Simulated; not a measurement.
# What other settings do to the phonons of NaCl (Fm-3m)

Which inputs matter for the phonons of NaCl (Fm-3m), and which break the run?

Method: DFT PBEsol, scalar-relativistic, plane waves, PAW; PAW set soft_1.

This is a report of a sequence of runs, with most program output left out.

The database entry behind the starting cell differs from later determinations by our own check (an axis about 0.4 % short against later determinations), so it need not match the best structure at ambient conditions.

## Step 1: Starting point

The structure is cubic, space group Fm-3m (No. 225). The conventional cell has a = 5.602 Å, b = 5.602 Å, c = 5.602 Å, α = 90.00°, β = 90.00°, γ = 90.00°. Nearest to Na lie 6 Cl at 2.80 Å. Nearest to Cl lie 6 Na at 2.80 Å. Farther neighbours and most contacts between anions are not listed.

## Step 2: Zone-centre response

The cell comes from relaxations at this level that are not shown. The zone centre comes first: it holds the modes that light can see, as far as symmetry allows. The response to a homogeneous field gives the Born charges and the dielectric tensor, and its change with displacement the Raman tensors.

The input, input.yaml:

```yaml
crystal:
  lattice:
    - [0.0, 2.8009365265, 2.8009365265]
    - [2.8009365265, 0.0, 2.8009365265]
    - [2.8009365265, 2.8009365265, 0.0]
  atoms:
    - { symbol: Na, position: [0.0, 0.0, 0.0] }
    - { symbol: Cl, position: [0.5, 0.5, 0.5] }
kpoints:
  mp_grid: { grid: [8, 8, 8] }
hamiltonian:
  xc: pbesol
  pseudopotentials: { kind: paw, paw: { folder: soft_1 }, xc_functional: pbe }
scf:
  occupations: { method: fixed }
output:
  eigenvalues: true
phonons:
  method: dfpt
  dielectric: true
  rigid_motions: translations
  raman: true
```

The run is started by

```sh
dft run input.yaml --threads 4 --pin off --max-ram 10240MiB --backend cpu --events-out ev --progress --plain --runs-dir out
```

It took 30 s on 4 threads of Arm Neoverse V2, shared host; peak memory 0.6 GiB.

Numbers from this step:

| Property | Result |
| --- | --- |
| gap on the k-mesh | 5.013 eV |
| volume per atom | 21.97 Å³ |
| sum-rule residual before enforcement | 6.16e-4 eV/Å² |
| miss of the charge sum rule | 6.68e-6 e |
| point group | m-3m |
| highest optical mode at the zone centre (no LO-TO term) | 166.3 cm⁻¹ |
| lowest optical zone-centre mode | 166.3 cm⁻¹ |
| mean high-frequency dielectric constant | 2.565 |
| largest Born charge (third of the trace) | 1.092 e |
| mean static dielectric constant | 6.024 |
| top of the zone-centre spectrum with the field | 254.9 cm⁻¹ |

Without the LO-TO term. Patterns of degenerate modes are one choice out of their space. The modes at Γ (shares of kinetic energy by element, %):

| mode | frequency (cm⁻¹) | symmetry | Na % | Cl % |
| --- | --- | --- | --- | --- |
| 1 | 0.0 | acoustic | 39 | 61 |
| 2 | 0.0 | acoustic | 39 | 61 |
| 3 | 0.0 | acoustic | 39 | 61 |
| 4 | 166.3 | T1u | 61 | 39 |
| 5 | 166.3 | T1u | 61 | 39 |
| 6 | 166.3 | T1u | 61 | 39 |

Displacements in mode 5 (166.3 cm⁻¹), the largest set to 1:
```
Na1  0.00  0.03  1.00
Cl2  0.00 -0.02 -0.65
```

Before it was imposed, the acoustic sum rule was missed by 6.2e-4 eV/Å² and the charge sum rule by 6.7e-6 e. Small misses are needed for a sound result but don't prove that mesh and cutoff are converged. The lowest optical mode is real, 166 cm⁻¹.

## Step 3: The dispersion

Stability and thermal properties need the whole zone. Linear response on a 4×4×4 q mesh gives force constants as far as a supercell of that size would, and the tensors from the zone-centre run are typed in so that the long-range dipole term is interpolated apart.

input.yaml, the sections that differ from step 2:

```yaml
phonons:
  method: dfpt
  qmesh: [4, 4, 4]
  temperatures: { t_max: 1000, t_step: 50 }
  qpath:
    path:
      - [[0.0, 0.0, 0.0], [0.5, 0.0, 0.5], [0.625, 0.25, 0.625]]
      - [[0.375, 0.375, 0.75], [0.0, 0.0, 0.0], [0.5, 0.5, 0.5], [0.5, 0.25, 0.75], [0.5, 0.0, 0.5]]
    npoints: 10
  non_analytic_term:
    high_frequency_dielectric_tensor: [[2.5647, 0.0, 0.0], [0.0, 2.5647, 0.0], [0.0, 0.0, 2.5647]]
    born_effective_charges:
      - { species: Na, tensor: [[1.0916, 0.0, 0.0], [0.0, 1.0916, 0.0], [0.0, 0.0, 1.0916]] }
      - { species: Cl, tensor: [[-1.0916, 0.0, 0.0], [0.0, -1.0916, 0.0], [0.0, 0.0, -1.0916]] }
    source: "zone-centre run at this cell"
# crystal, kpoints, hamiltonian, scf, output: as in step 2
```

It took 47 s on 4 threads; peak memory 0.84 GiB; 3 min of CPU time.

Numbers from this step:

```
sum-rule residual before enforcement                    : 8.63e-5 eV/Å²
lowest frequency on the path                            : 0 cm⁻¹
highest frequency on the path or at a solved wavevector : 254.9 cm⁻¹
mean frequency                                          : 142.3 cm⁻¹
Debye temperature (second moment)                       : 276 K
logarithmic mean frequency                              : 135 cm⁻¹
lowest mode on the q mesh (acoustic modes at Γ apart)   : 60.01 cm⁻¹
zero-point energy per atom                              : 26.46 meV
heat capacity at 300 K                                  : 23.92 J/(mol atoms K)
vibrational entropy at 300 K                            : 36.31 J/(mol atoms K)
```

Frequencies (cm⁻¹) solved at each irreducible wavevector; negative means imaginary. Frequencies by wavevector, by row:

| q in reciprocal lattice units | star | mode 1 | mode 2 | mode 3 | mode 4 | mode 5 | mode 6 |
| --- | --- | --- | --- | --- | --- | --- | --- |
| 0 0 0 | 1 | 0 | 0 | 0 | 166.3 | 166.3 | 166.3 |
| 0 0 0.25 | 8 | 70.7 | 70.7 | 107 | 157.5 | 157.5 | 242.8 |
| 0 0 -0.5 | 4 | 115.1 | 115.1 | 136.6 | 136.6 | 171.3 | 216.2 |
| 0 0.25 0.25 | 6 | 60 | 60 | 132.2 | 170.5 | 170.5 | 204.4 |
| 0 0.25 -0.5 | 24 | 93.6 | 120.7 | 135 | 160.6 | 173 | 189.6 |
| 0 0.25 -0.25 | 12 | 93.8 | 114.8 | 136.5 | 149.9 | 175.4 | 201.7 |
| 0 -0.5 -0.5 | 3 | 81.2 | 81.2 | 135.8 | 174.7 | 174.7 | 185.4 |
| 0.25 -0.5 -0.25 | 6 | 114.5 | 114.5 | 135 | 155.3 | 180.1 | 180.1 |

Symmetry leaves 8 wavevectors to solve. The lowest mode among them, the acoustic zeros apart, lies at q = (0, 0.25, 0.25) and is real, 60.0 cm⁻¹.

## Step 4: Test: Raman by displacements

The change under test: Raman by displacements. Against the base run the input also has its own field response in place of the typed tensors and a cap on SCF iterations.

This step: DFT PBEsol, scalar-relativistic, plane waves, PAW.

input.yaml, the sections that differ from step 3:

```yaml
scf:
  occupations: { method: fixed }
  max_iter: 80
phonons:
  method: fd
  dielectric: true
  rigid_motions: translations
  supercell: [1, 1, 1]
  raman: true
# crystal, kpoints, hamiltonian, output: as in step 3
```

Wall time 0.02 s (4 threads); peak memory 0.033 GiB.

The program refused the input before any cycle.

The program's message: “Error: invalid value for `phonons.raman`: set with method: fd — Raman tensors are formed of the response to a field inside a basis, which finite displacements do not solve; remove raman or use method: …”

The fault put into the input: Raman tensors asked of finite displacements.

## Step 5: Test: response accuracy low

The change under test: response accuracy low. The key sets when the response loops end. Against the base run the input also has a 2×2×2 q mesh and its own field response in place of the typed tensors.

This step: DFT PBEsol, scalar-relativistic, plane waves, PAW; PAW set soft_1.

input.yaml, the sections that differ from step 4:

```yaml
scf:
  occupations: { method: fixed }
phonons:
  method: dfpt
  dielectric: true
  rigid_motions: translations
  qmesh: [2, 2, 2]
  temperatures: { t_max: 1000, t_step: 50 }
  qpath:
    path:
      - [[0.0, 0.0, 0.0], [0.5, 0.0, 0.5], [0.625, 0.25, 0.625]]
      - [[0.375, 0.375, 0.75], [0.0, 0.0, 0.0], [0.5, 0.5, 0.5], [0.5, 0.25, 0.75], [0.5, 0.0, 0.5]]
    npoints: 10
  response_accuracy: low
# crystal, kpoints, hamiltonian, output: as in step 4
```

The job ended after 9.3 s (4 threads; peak memory 0.51 GiB; 35 s of CPU time).

This step gave:

| Item | Value |
| --- | --- |
| sum-rule residual before enforcement | 5.32e-4 eV/Å² |
| logarithmic mean frequency | 134.8 cm⁻¹ |
| lowest mode on the q mesh (acoustic modes at Γ apart) | 81.24 cm⁻¹ |
| vibrational entropy at 300 K | 36.35 J/(mol atoms K) |

Frequencies (cm⁻¹) solved at each irreducible wavevector; negative means imaginary. Frequencies by wavevector, by row:

| q in reciprocal lattice units | star | mode 1 | mode 2 | mode 3 | mode 4 | mode 5 | mode 6 |
| --- | --- | --- | --- | --- | --- | --- | --- |
| 0 0 0 | 1 | 0 | 0 | 0 | 166.3 | 166.3 | 166.3 |
| 0 0 -0.5 | 4 | 115.1 | 115.1 | 136.6 | 136.6 | 171.3 | 216.2 |
| 0 -0.5 -0.5 | 3 | 81.2 | 81.2 | 135.8 | 174.7 | 174.7 | 185.4 |

Without the LO-TO term. Patterns of degenerate modes are one choice out of their space. Modes at Γ, with each element's share of the kinetic energy:

(Unchanged from step 2.)

With response accuracy low the modes at Γ move by less than 0.1 cm⁻¹.

## Step 6: Test: Fermi-Dirac smearing 0.25 eV

The change under test: Fermi-Dirac smearing 0.25 eV. Smearing changes how the states near the Fermi level or the gap screen a displacement. Against the base run the input also has a 2×2×2 q mesh and no typed dielectric and Born tensors.

input.yaml: that of step 5 with these lines changed.

```diff
@@ -14,3 +14,3 @@
 scf:
-  occupations: { method: fixed }
+  occupations: { method: fermi_dirac, width: 0.25 }
 output:
@@ -19,4 +19,2 @@
   method: dfpt
-  dielectric: true
-  rigid_motions: translations
   qmesh: [2, 2, 2]
@@ -28,2 +26 @@
     npoints: 10
-  response_accuracy: low
```

It took 11 s on 4 threads; peak memory 0.53 GiB.

This step gave:

```
sum-rule residual before enforcement                  : 2.97e-4 eV/Å²
miss of the charge sum rule                           : 8.14e-6 e
lowest mode on the q mesh (acoustic modes at Γ apart) : 81.23 cm⁻¹
```

Frequencies (cm⁻¹) solved at each irreducible wavevector; negative means imaginary. Frequencies by wavevector, by row:

| q in reciprocal lattice units | star | mode 1 | mode 2 | mode 3 | mode 4 | mode 5 | mode 6 |
| --- | --- | --- | --- | --- | --- | --- | --- |
| 0 0 0 | 1 | 0 | 0 | 0 | 166.3 | 166.3 | 166.3 |
| 0 0 -0.5 | 4 | 115.1 | 115.1 | 136.6 | 136.6 | 171.3 | 216.2 |
| 0 -0.5 -0.5 | 3 | 81.2 | 81.2 | 135.8 | 174.7 | 174.7 | 185.4 |

Without the LO-TO term. Patterns of degenerate modes are one choice out of their space. The modes at Γ (shares of kinetic energy by element, %):

(Unchanged from step 2.)

With Fermi-Dirac smearing 0.25 eV the modes at Γ move by less than 0.1 cm⁻¹. The gap is many times the width, so the smearing changes the occupations by next to nothing.

## Step 7: Test: first element's mass doubled

The change under test: first element's mass doubled. Force constants stay, and frequencies scale with the masses. Against the base run the input also has a 2×2×2 q mesh and no typed dielectric and Born tensors.

input.yaml: that of step 6 with these lines changed.

```diff
@@ -14,3 +14,3 @@
 scf:
-  occupations: { method: fermi_dirac, width: 0.25 }
+  occupations: { method: fixed }
 output:
@@ -26 +26,2 @@
     npoints: 10
+  masses: [{ species: Na, mass: 45.98 }]
```

It took 10 s on 4 threads; peak memory 0.51 GiB; 38 s of CPU time.

Numbers from this step:

```yaml
sum_rule_residual_before_enforcement: 9.09e-5 eV/Å²
miss_of_the_charge_sum_rule: 7.84e-6 e
highest_frequency_on_the_path_or_at_a_solved_wavevector: 212.7 cm⁻¹
mean_frequency: 119.9 cm⁻¹
debye_temperature_second_moment: 233 K
logarithmic_mean_frequency: 113.3 cm⁻¹
highest_optical_mode_at_the_zone_centre_no_lo_to_term: 138.8 cm⁻¹
lowest_optical_zone_centre_mode: 138.8 cm⁻¹
top_of_the_zone_centre_spectrum_with_the_field: 212.7 cm⁻¹
lowest_mode_on_the_q_mesh_acoustic_modes_at_gamma_apart: 66.62 cm⁻¹
zero_point_energy_per_atom: 22.3 meV
heat_capacity_at_300_k: 24.21 J/(mol atoms K)
vibrational_entropy_at_300_k: 40.52 J/(mol atoms K)
```

Frequencies (cm⁻¹) solved at each irreducible wavevector; negative means imaginary. Frequencies by wavevector, by row:

| q in reciprocal lattice units | star | mode 1 | mode 2 | mode 3 | mode 4 | mode 5 | mode 6 |
| --- | --- | --- | --- | --- | --- | --- | --- |
| 0 0 0 | 1 | 0 | 0 | 0 | 138.8 | 138.8 | 138.8 |
| 0 0 -0.5 | 4 | 96.5 | 96.5 | 115.1 | 115.1 | 152.9 | 171.3 |
| 0 -0.5 -0.5 | 3 | 66.6 | 66.6 | 105.2 | 150.6 | 150.6 | 169.2 |

With first element's mass doubled the modes at Γ move by up to 27.5 cm⁻¹.

## Step 8: Summary of results

```json
{"highest optical mode at the zone centre (no LO-TO term), base": "166 cm⁻¹", "lowest optical zone-centre mode, base": "166 cm⁻¹", "highest optical mode at the zone centre (no LO-TO term), response accuracy low": "166 cm⁻¹", "lowest optical zone-centre mode, response accuracy low": "166 cm⁻¹", "highest optical mode at the zone centre (no LO-TO term), Fermi-Dirac smearing 0.25 eV": "166 cm⁻¹", "lowest optical zone-centre mode, Fermi-Dirac smearing 0.25 eV": "166 cm⁻¹", "highest optical mode at the zone centre (no LO-TO term), first element's mass doubled": "139 cm⁻¹", "lowest optical zone-centre mode, first element's mass doubled": "139 cm⁻¹"}
```

What this shows: Of the tests that ran, the largest move (27.5 cm⁻¹) comes with first element's mass doubled. With Raman by displacements the run was refused at the start: Raman tensors asked of finite displacements. With response accuracy low the modes at Γ move by less than 0.1 cm⁻¹. With Fermi-Dirac smearing 0.25 eV the modes at Γ move by less than 0.1 cm⁻¹. The gap is many times the width, so the smearing changes the occupations by next to nothing. With first element's mass doubled the modes at Γ move by up to 27.5 cm⁻¹. The PAW files were made for PBE and serve the other functionals too. These are harmonic frequencies at zero temperature: anharmonic shifts, linewidths and thermal expansion are left out.

[Logs are printed without paths, hosts, clocks, repeated set-up lines and the standing remarks that a program may print on its own settings, such as how far it seeks lower states.]

[Hosts, paths, dates, database ids (printed as entryN), source tags and the programs' standing remarks are cut or masked in the printed files.]
